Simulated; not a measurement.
## The vacancy V_O (site 1) in Li5SbO5 (C2/m) at charge 0

One charge state (0) of a vacancy in Li5SbO5 (C2/m), run in a cell of 88 host atoms with 1 O taken out.

Program: an electronic-structure code. Level of theory: plane-wave PAW DFT, PBEsol; relaxation and single points of a defect supercell. Results are calculated unless marked as measured.

## Step 1: Set-up

The cell holds 87 atoms: 40 Li, 8 Sb and 39 O. Its edges and angles: a = 10.478 Å, b = 10.478 Å, c = 11.601 Å, α = 107.4°, β = 107.4°, γ = 45.2°. It derives from Li5SbO5 (space group C2/m). Nearest the centre at fractional (0.573, 0.573, 0.413): Li67 at 1.94 Å, Li68 at 1.95 Å, Sb82 at 1.98 Å, Li80 at 2.00 Å, Li25 at 2.05 Å, Li47 at 2.05 Å, O9 at 2.77 Å, O86 at 2.82 Å.

Known beforehand: the electronic dielectric constant, (3.28, 3.42, 3.24), and the static one, principal values (10.17, 11.71, 14.19), from a response run on this crystal (DFPT, PBEsol) at that run's own cell.

The cell's shortest repeat is 8.1 Å.

## Step 2: Geometry, PBEsol

Each atom starts 0.05 Å or so off its site in a random direction: a symmetric start keeps its symmetry, and would miss off-centre moves and Jahn–Teller distortions. Forces are taken at one point at (¼, ¼, ¼).

Contents of q0.relax/input.yaml:

```yaml
crystal:
  lattice:
    - [9.67252098, -4.02857631, -0.00426999]
    - [9.67252098, 4.02857631, -0.00426999]
    - [-3.76185093, 0.0, 10.97365032]
  atoms:
    - { symbol: Li, position: [0.14416166, 0.14416166, 0.32854629] }
    - { symbol: Li, position: [0.0, 0.0, 0.25] }
    - { symbol: Li, position: [0.34427385, 0.34427385, 0.43001391] }
    - { symbol: Li, position: [0.15572615, 0.15572615, 0.06998609] }
    - { symbol: Li, position: [0.35583834, 0.35583834, 0.17145371] }
    - { symbol: Sb, position: [0.0, 0.0, 0.0] }
    - { symbol: O, position: [0.07251339, 0.07251339, 0.41288109] }
    - { symbol: O, position: [0.25, 0.25, 0.0] }
    - { symbol: O, position: [0.42104472, 0.42104472, 0.34073076] }
    - { symbol: O, position: [0.07895528, 0.07895528, 0.15926924] }
    - { symbol: O, position: [0.42748661, 0.42748661, 0.08711891] }
    - { symbol: Li, position: [0.14416166, 0.14416166, 0.82854629] }
    - { symbol: Li, position: [0.0, 0.0, 0.75] }
    - { symbol: Li, position: [0.34427385, 0.34427385, 0.93001391] }
    - { symbol: Li, position: [0.15572615, 0.15572615, 0.56998609] }
    - { symbol: Li, position: [0.35583834, 0.35583834, 0.67145371] }
    - { symbol: Sb, position: [0.0, 0.0, 0.5] }
    - { symbol: O, position: [0.07251339, 0.07251339, 0.91288109] }
    - { symbol: O, position: [0.25, 0.25, 0.5] }
    - { symbol: O, position: [0.42104472, 0.42104472, 0.84073076] }
    - { symbol: O, position: [0.07895528, 0.07895528, 0.65926924] }
    - { symbol: O, position: [0.42748661, 0.42748661, 0.58711891] }
    - { symbol: Li, position: [0.14416166, 0.64416166, 0.32854629] }
    - { symbol: Li, position: [0.0, 0.5, 0.25] }
    - { symbol: Li, position: [0.34427385, 0.84427385, 0.43001391] }
    - { symbol: Li, position: [0.15572615, 0.65572615, 0.06998609] }
    - { symbol: Li, position: [0.35583834, 0.85583834, 0.17145371] }
    - { symbol: Sb, position: [0.0, 0.5, 0.0] }
    - { symbol: O, position: [0.07251339, 0.57251339, 0.41288109] }
    - { symbol: O, position: [0.25, 0.75, 0.0] }
    - { symbol: O, position: [0.42104472, 0.92104472, 0.34073076] }
    - { symbol: O, position: [0.07895528, 0.57895528, 0.15926924] }
    - { symbol: O, position: [0.42748661, 0.92748661, 0.08711891] }
    - { symbol: Li, position: [0.14416166, 0.64416166, 0.82854629] }
    - { symbol: Li, position: [0.0, 0.5, 0.75] }
    - { symbol: Li, position: [0.34427385, 0.84427385, 0.93001391] }
    - { symbol: Li, position: [0.15572615, 0.65572615, 0.56998609] }
    - { symbol: Li, position: [0.35583834, 0.85583834, 0.67145371] }
    - { symbol: Sb, position: [0.0, 0.5, 0.5] }
    - { symbol: O, position: [0.07251339, 0.57251339, 0.91288109] }
    - { symbol: O, position: [0.25, 0.75, 0.5] }
    - { symbol: O, position: [0.42104472, 0.92104472, 0.84073076] }
    - { symbol: O, position: [0.07895528, 0.57895528, 0.65926924] }
    - { symbol: O, position: [0.42748661, 0.92748661, 0.58711891] }
    - { symbol: Li, position: [0.64416166, 0.14416166, 0.32854629] }
    - { symbol: Li, position: [0.5, 0.0, 0.25] }
    - { symbol: Li, position: [0.84427385, 0.34427385, 0.43001391] }
    - { symbol: Li, position: [0.65572615, 0.15572615, 0.06998609] }
    - { symbol: Li, position: [0.85583834, 0.35583834, 0.17145371] }
    - { symbol: Sb, position: [0.5, 0.0, 0.0] }
    - { symbol: O, position: [0.57251339, 0.07251339, 0.41288109] }
    - { symbol: O, position: [0.75, 0.25, 0.0] }
    - { symbol: O, position: [0.92104472, 0.42104472, 0.34073076] }
    - { symbol: O, position: [0.57895528, 0.07895528, 0.15926924] }
    - { symbol: O, position: [0.92748661, 0.42748661, 0.08711891] }
    - { symbol: Li, position: [0.64416166, 0.14416166, 0.82854629] }
    - { symbol: Li, position: [0.5, 0.0, 0.75] }
    - { symbol: Li, position: [0.84427385, 0.34427385, 0.93001391] }
    - { symbol: Li, position: [0.65572615, 0.15572615, 0.56998609] }
    - { symbol: Li, position: [0.85583834, 0.35583834, 0.67145371] }
    - { symbol: Sb, position: [0.5, 0.0, 0.5] }
    - { symbol: O, position: [0.57251339, 0.07251339, 0.91288109] }
    - { symbol: O, position: [0.75, 0.25, 0.5] }
    - { symbol: O, position: [0.92104472, 0.42104472, 0.84073076] }
    - { symbol: O, position: [0.57895528, 0.07895528, 0.65926924] }
    - { symbol: O, position: [0.92748661, 0.42748661, 0.58711891] }
    - { symbol: Li, position: [0.64416166, 0.64416166, 0.32854629] }
    - { symbol: Li, position: [0.5, 0.5, 0.25] }
    - { symbol: Li, position: [0.84427385, 0.84427385, 0.43001391] }
    - { symbol: Li, position: [0.65572615, 0.65572615, 0.06998609] }
    - { symbol: Li, position: [0.85583834, 0.85583834, 0.17145371] }
    - { symbol: Sb, position: [0.5, 0.5, 0.0] }
    - { symbol: O, position: [0.75, 0.75, 0.0] }
    - { symbol: O, position: [0.92104472, 0.92104472, 0.34073076] }
    - { symbol: O, position: [0.57895528, 0.57895528, 0.15926924] }
    - { symbol: O, position: [0.92748661, 0.92748661, 0.08711891] }
    - { symbol: Li, position: [0.64416166, 0.64416166, 0.82854629] }
    - { symbol: Li, position: [0.5, 0.5, 0.75] }
    - { symbol: Li, position: [0.84427385, 0.84427385, 0.93001391] }
    - { symbol: Li, position: [0.65572615, 0.65572615, 0.56998609] }
    - { symbol: Li, position: [0.85583834, 0.85583834, 0.67145371] }
    - { symbol: Sb, position: [0.5, 0.5, 0.5] }
    - { symbol: O, position: [0.57251339, 0.57251339, 0.91288109] }
    - { symbol: O, position: [0.75, 0.75, 0.5] }
    - { symbol: O, position: [0.92104472, 0.92104472, 0.84073076] }
    - { symbol: O, position: [0.57895528, 0.57895528, 0.65926924] }
    - { symbol: O, position: [0.92748661, 0.92748661, 0.58711891] }
  host:
    repeats: [2, 2, 2]
    atoms:
      - { symbol: Li, position: [0.28832333, 0.28832333, 0.65709259] }
      - { symbol: Li, position: [0.0, 0.0, 0.5] }
      # ... 9 more atoms of the perfect host
basis:
  ecutwfc: 420
  xc_grid: 2
hamiltonian:
  xc: pbesol
kpoints:
  mp_grid: { grid: [1, 1, 1], shift: [0.25, 0.25, 0.25] }
scf:
  occupations: { method: fixed }
  max_iter: 100
output:
  forces: true
  charged_corrections:
    epsilon: [3.28, 3.42, 3.24]
    static_epsilon: [[14.06, 0.0, 0.71], [0.0, 11.71, 0.0], [0.71, 0.0, 10.3]]
    defect_position: [0.572513, 0.572513, 0.412881]
relax:
  f_tol: 0.02
  max_steps: 80
  random_displacement: { amplitude: 0.05, seed: 629 }
checkpoint:
  write: "../q0.relax.run"
  compress: false
  write_wavefunctions: true
  write_every: 100000
```

Started as:

```
$ dft run input.yaml --threads 4 --pin off --max-ram 7536MiB --backend cpu --events-out ev --progress --plain --runs-dir out
```

Numbers of over 12 decimals in the logs are rounded to 6 here.

What it wrote:

```text
[... repeated set-up lines and file paths are left out, and long positions are rounded to six places ...]
Engine: dft, aarch64-unknown-linux-gnu
Pseudopotentials: kind: paw
Pseudopotential: Li, paw, valence charge 3, recommended cutoff 420 eV (normal), Li.paw
Pseudopotential: Sb, paw, valence charge 15, recommended cutoff 420 eV (normal), Sb.paw
Pseudopotential: O, paw, valence charge 6, recommended cutoff 420 eV (normal), O.paw
Functional definition: PBEsol
  exchange = pbesol_x
  correlation = pbesol_c
Crystal: 87 atoms, lattice volume = 855.080 Å³
Basis set: ecut = 420 eV, 16739 PW (Γ), exchange–correlation on 144×144×160 points (8 copies of the dense FFT grid, shifted against one another)
Bands: 324, of which v1, the nominal top of the filled ones, is band 237 counted from 1 (236 counted from 0)
Symmetry: 1 space group operations
k-points: 1
Non-local potential: Li, projectors of the file, l = 0: 3, l = 1: 2, l = 2: 1
Non-local potential: Sb, projectors of the file, l = 0: 2, l = 1: 2, l = 2: 2, l = 3: 2
Non-local potential: O, projectors of the file, l = 0: 2, l = 1: 2, l = 2: 1
PAW form: soft (Blöchl's): semilocal exchange-correlation on the pseudo side does not see the compensation charge
PAW frozen core: Sb, regenerated for the run's functional, and the local potential with it (the file was generated under x = pbe(κ = 0.804, μ = 0.219515), c = pbe(β = 0.066725))
PAW frozen core: O, regenerated for the run's functional, and the local potential with it (the file was generated under x = pbe(κ = 0.804, μ = 0.219515), c = pbe(β = 0.066725))
PAW one-centre angular grid: Li, 110 points (default); XC on 64 Gauss nodes
PAW one-centre angular grid: Sb, 590 points (default); XC on 64 Gauss nodes
PAW one-centre angular grid: O, 110 points (default); XC on 64 Gauss nodes
Initial density: superposition of atomic densities (neutral atoms: chi_scale 0, normalization atom), corrected by the library's trained network
Initial wavefunctions: pseudopotential atomic-orbital guess
Functional: x = pbesol(κ = 0.804, μ = 0.123457), c = pbesol(β = 0.046)
SCF iter   1: F=—  HF=-81321.119918 eV  |F-HF|=—  |Δ(HF+E_count)|=         —  Δρ=1.31e-2  dr2=1.39e0  ethr=1.77e-3  ⟨swp⟩=4.0  Hψ=1012  notcnv=0  defer=83
preconditioner: auto → Resta (q_TF=auto, 2.473 Å⁻¹)  ε∞=3.2  [insulator: Δε(μ)=2.181 eV  Ē_g=15.108 eV  n_scr=210 (ndim 8)  ℏωp=22.5 eV  f_vac=0.085  ε∞_Penn≈3.2]
SCF iter   2: F=—  HF=-81320.714269 eV  |F-HF|=—  |Δ(HF+E_count)|=   4.06e-1  Δρ=2.96e-3  dr2=7.82e-2  ethr=2.93e-4  ⟨swp⟩=2.0  Hψ=437  notcnv=0  defer=85
SCF iter   3: F=—  HF=-81320.692935 eV  |F-HF|=—  |Δ(HF+E_count)|=   2.13e-2  Δρ=1.31e-3  dr2=2.50e-2  ethr=1.65e-5  ⟨swp⟩=2.0  Hψ=362  notcnv=0  defer=85
SCF iter   4: F=—  HF=-81320.685343 eV  |F-HF|=—  |Δ(HF+E_count)|=   7.59e-3  Δρ=6.25e-4  dr2=3.64e-3  ethr=5.26e-6  ⟨swp⟩=2.0  Hψ=480  notcnv=0  defer=85
SCF iter   5: F=—  HF=-81320.684217 eV  |F-HF|=—  |Δ(HF+E_count)|=   1.13e-3  Δρ=3.29e-4  dr2=9.65e-4  ethr=7.69e-7  ⟨swp⟩=2.0  Hψ=480  notcnv=0  defer=85
SCF iter   6: F=—  HF=-81320.684059 eV  |F-HF|=—  |Δ(HF+E_count)|=   1.58e-4  Δρ=9.28e-5  dr2=9.21e-5  ethr=2.03e-7  ⟨swp⟩=2.0  Hψ=372  notcnv=0  defer=85
SCF iter   7: F=—  HF=-81320.684063 eV  |F-HF|=—  |Δ(HF+E_count)|=   3.78e-6  Δρ=5.47e-5  dr2=2.42e-5  ethr=1.94e-8  ⟨swp⟩=2.0  Hψ=402  notcnv=0  defer=85
SCF iter   8: F=-81320.684062 eV  HF=-81320.684061 eV  |F-HF|=1.05e-6  |Δ(HF+E_count)|=   1.47e-6  Δρ=1.16e-5  dr2=1.52e-6  ethr=2.11e-9  ⟨swp⟩=4.0  Hψ=863  notcnv=0
SCF 1 converged in 8 iterations: F = -81320.684062 eV  dr2 = 1.52e-6
  greatest PAW one-centre occupation: 1.000 electrons in one spin orbital (limit 2), on the Li atom at site 69 (counted from 0), in its partial waves of l = 0
relax step   1: F+E_penalty+E_count = -81320.68406244 eV  Δ(F+E_penalty+E_count) = +0.000e0 eV  max|allowed force component| = 3.268e0 eV/Å  Δτ_max = 0.0000 Å  (8 SCF iters, dr2 threshold 1.00e-5 eV, accepted)
[... the SCF cycles and remarks between the steps are left out from here to the last step ...]
relax step   2: F+E_penalty+E_count = -81322.01677009 eV  Δ(F+E_penalty+E_count) = -1.333e0 eV  max|allowed force component| = 1.218e0 eV/Å  Δτ_max = 0.1755 Å  (7 SCF iters, dr2 threshold 1.00e-4 eV, accepted)
relax step   3: F+E_penalty+E_count = -81322.37208286 eV  Δ(F+E_penalty+E_count) = -3.553e-1 eV  max|allowed force component| = 4.961e-1 eV/Å  Δτ_max = 0.2000 Å  (7 SCF iters, dr2 threshold 9.27e-5 eV, accepted)
relax step   4: F+E_penalty+E_count = -81322.50728900 eV  Δ(F+E_penalty+E_count) = -1.352e-1 eV  max|allowed force component| = 3.166e-1 eV/Å  Δτ_max = 0.2000 Å  (7 SCF iters, dr2 threshold 3.42e-5 eV, accepted)
relax step   5: F+E_penalty+E_count = -81322.57398437 eV  Δ(F+E_penalty+E_count) = -6.670e-2 eV  max|allowed force component| = 5.844e-2 eV/Å  Δτ_max = 0.0944 Å  (6 SCF iters, dr2 threshold 1.66e-5 eV, accepted)
relax step   6: F+E_penalty+E_count = -81322.58609453 eV  Δ(F+E_penalty+E_count) = -1.211e-2 eV  max|allowed force component| = 3.634e-2 eV/Å  Δτ_max = 0.1550 Å  (9 SCF iters, accepted)
relax step   7: F+E_penalty+E_count = -81322.58778767 eV  Δ(F+E_penalty+E_count) = -1.693e-3 eV  max|allowed force component| = 3.213e-2 eV/Å  Δτ_max = 0.0700 Å  (8 SCF iters, accepted)
relax step   8: F+E_penalty+E_count = -81322.59140674 eV  Δ(F+E_penalty+E_count) = -3.619e-3 eV  max|allowed force component| = 4.040e-2 eV/Å  Δτ_max = 0.0392 Å  (8 SCF iters, accepted)
relax step   9: F+E_penalty+E_count = -81322.59166954 eV  Δ(F+E_penalty+E_count) = -2.628e-4 eV  max|allowed force component| = 2.994e-2 eV/Å  Δτ_max = 0.0144 Å  (5 SCF iters, dr2 threshold 1.28e-6 eV, accepted)
relax step  10: F+E_penalty+E_count = -81322.59176627 eV  Δ(F+E_penalty+E_count) = -9.673e-5 eV  max|allowed force component| = 7.557e-3 eV/Å  Δτ_max = 0.0074 Å  (5 SCF iters, dr2 threshold 4.92e-7 eV, accepted)
iter 1 solved again at ethr=4.26e-11 eV; its pass at ethr=3.10e-3 eV (dr2=2.02e-7 eV) is discarded
SCF iter   1: F=—  HF=-81322.591791 eV  |F-HF|=—  |Δ(HF+E_count)|=         —  Δρ=5.65e-6  dr2=2.03e-7  ethr=4.26e-11  ⟨swp⟩=1.0  Hψ=730  notcnv=0  defer=83
SCF iter   2: F=-81322.591766 eV  HF=-81322.591766 eV  |F-HF|=1.06e-8  |Δ(HF+E_count)|=   2.45e-5  Δρ=2.61e-6  dr2=5.12e-8  ethr=2.11e-11  ⟨swp⟩=2.0  Hψ=952  notcnv=0
SCF 11 converged in 2 iterations: F = -81322.591766 eV  dr2 = 5.12e-8
relax step  11: F+E_penalty+E_count = -81322.59176634 eV  Δ(F+E_penalty+E_count) = -7.013e-8 eV  max|allowed force component| = 7.535e-3 eV/Å  Δτ_max = 0.0000 Å  (2 SCF iters, accepted)
NSCF: frozen V_eff on 1 k-points
the band table was solved once a step of the walk had ended and its energy, with any forces and stress, was formed, with the checks that follow a solve (1522 applications of the Hamiltonian). They found nothing against the state; [...]
SCF converged after 2 iterations
Free energy (F): -81322.591766 eV
Harris-Foulkes:  -81322.591766 eV  (|F-HF|=1.06e-8)
Internal energy: -81322.591766 eV  (E = F + TS)
E sigma→0 (E₀):  -81322.591766 eV
Fermi energy:    6.103015 eV
--- Per-component energies (eV) ---
  E_band       = -5086.242254
  E_kinetic    = 9455.091817
  E_local      = -35909.572401  (includes V_loc(G=0)·N_el)
  E_nonlocal   = 3548.379947
  E_hartree    = 14392.922003
  E_xc         = -4407.971965
  E_vxc        = -5029.105675  (∫ρ·V_xc dr)
  E_paw        = -42799.181215  (= ΣΔE_a)
  E_vpaw       = -5936.976606  (= ΣTr[D̂ρ^β])
  E_aug_tail   = 0.095941  (compensation charges beyond the density's cutoff)
  E_ewald      = -25606.386978
  E_core_change = 4.031085  (= ΣΔE_core)
  E_smearing   = -0.000000  (= −TS)
  E_closure    = 0.000000  (closes the sum)
  Σ components = -81322.591766   (vs F -81322.591766, Δ=0.00e0)
--- Forces (eV/Å), atoms counted from 1 ---
  atom   1  Li    -0.00014511     0.00015743     0.00005313
  atom   2  Li     0.00065402    -0.00020065    -0.00026959
  [... 6 atoms left out ...]
  atom   9  O      0.00215003    -0.00051079    -0.00141366
  [... 15 atoms left out ...]
  atom  25  Li     0.00170646     0.00150631    -0.00024584
  [... 15 atoms left out ...]
  atom  41  O      0.00319389    -0.00009868     0.00051673
  [... 5 atoms left out ...]
  atom  47  Li     0.00094672    -0.00182236    -0.00031315
  [... 15 atoms left out ...]
  atom  63  O      0.00141099     0.00442873     0.00010095
  [... 3 atoms left out ...]
  atom  67  Li     0.00092004    -0.00054150    -0.00073588
  atom  68  Li     0.00000110     0.00036704    -0.00124215
  [... 11 atoms left out ...]
  atom  80  Li     0.00186894    -0.00026951     0.00028234
  [... 1 atom left out ...]
  atom  82  Sb    -0.00753404    -0.00388348     0.00366207
  [... 3 atoms left out ...]
  atom  86  O      0.00238524    -0.00097172    -0.00179104
  [... 1 atom left out ...]
  max |Σ_I F_I| component: 9.09e-5 eV/Å
--- Band table (eV) ---
  k-point 0: bands = ["-37.7969", "-37.7127", "-37.5716", "-37.5622", [... 316 left out ...] "17.0358", "17.0626", "17.0838", "17.2319"]
--- Relaxed structure (11 steps of the walk, 11 accepted, 0 SCFs on fresh bases) ---
  F+E_penalty+E_count = -81322.59176634 eV   max|allowed force component| = 7.535e-3 eV/Å
  atoms:
    - { symbol: Li, position: [0.148533, 0.143387, 0.330460] }
    - { symbol: Li, position: [0.007569, -0.007139, 0.251706] }
    [... 6 atoms left out ...]
    - { symbol: O, position: [0.406714, 0.427792, 0.331003] }
    [... 15 atoms left out ...]
    - { symbol: Li, position: [0.332974, 0.861978, 0.437358] }
    [... 15 atoms left out ...]
    - { symbol: O, position: [0.246209, 0.762214, 0.526312] }
    [... 5 atoms left out ...]
    - { symbol: Li, position: [0.867464, 0.321744, 0.433624] }
    [... 15 atoms left out ...]
    - { symbol: O, position: [0.752158, 0.243376, 0.474447] }
    [... 3 atoms left out ...]
    - { symbol: Li, position: [0.645815, 0.644359, 0.318289] }
    - { symbol: Li, position: [0.481235, 0.493345, 0.239002] }
    [... 11 atoms left out ...]
    - { symbol: Li, position: [0.667150, 0.664638, 0.594720] }
    [... 1 atom left out ...]
    - { symbol: Sb, position: [0.504781, 0.511837, 0.492321] }
    [... 3 atoms left out ...]
    - { symbol: O, position: [0.593807, 0.576424, 0.668115] }
    [... 1 atom left out ...]
```

It took 2 min on 4 threads of Arm Neoverse V2, shared host; peak memory 1.9 GiB; 7.5 min of CPU time.

The steps of the relaxation:

| step | energy less that of the first step (eV) | largest force component (eV/Å) |
| --- | --- | --- |
| 1 | 0.0000 | 3.2679 |
| 2 | -1.3327 | 1.2182 |
| 3 | -1.6880 | 0.4961 |
| 4 | -1.8232 | 0.3166 |
| 5 | -1.8899 | 0.0584 |
| 6 | -1.9020 | 0.0363 |
| 7 | -1.9037 | 0.0321 |
| 8 | -1.9073 | 0.0404 |
| 9 | -1.9076 | 0.0299 |
| 10 | -1.9077 | 0.0076 |
| 11 | -1.9077 | 0.0075 |

The atoms that moved most (Å, from the sites as typed, ahead of the random displacement):

| atom | dx | dy | dz | length |
| --- | --- | --- | --- | --- |
| O41 | -0.018 | 0.064 | 0.289 | 0.296 |
| O19 | -0.017 | -0.003 | -0.293 | 0.293 |
| Li80 | 0.103 | -0.011 | 0.271 | 0.290 |
| O63 | 0.052 | -0.036 | -0.280 | 0.287 |
| O84 | -0.035 | -0.003 | 0.283 | 0.285 |
| Li68 | -0.205 | 0.048 | -0.121 | 0.243 |
| O8 | -0.026 | 0.000 | 0.234 | 0.236 |
| O73 | -0.035 | 0.005 | -0.218 | 0.221 |

The largest force component ends at 0.0075 eV/Å, within the tolerance of 0.02 eV/Å. The energy fell by 1.91 eV, counted from the randomly displaced start.

The atoms nearest to the centre after the run:

| atom | distance (Å) |
| --- | --- |
| Sb82 | 1.771 |
| Li67 | 2.043 |
| Li68 | 2.152 |
| Li25 | 2.183 |
| Li47 | 2.238 |
| Li80 | 2.289 |
| O63 | 2.734 |
| O9 | 2.842 |
| O86 | 2.892 |
| O75 | 2.898 |
| O31 | 2.902 |

[end of part 1 of 2]

[Logs are printed without paths, hosts, clocks, repeated set-up lines and the standing remarks that a program may print on its own settings, such as how far it seeks lower states.]

[Hosts, paths, dates, database ids (printed as entryN), source tags and the programs' standing remarks are cut or masked in the printed files.]

[A defect's name tells the site on which it was built; relaxed atoms can leave that site.]

[For some hosts the program warned that the k-mesh of the response run may be too coarse for force constants and the static dielectric constant; such warnings are not shown here.]
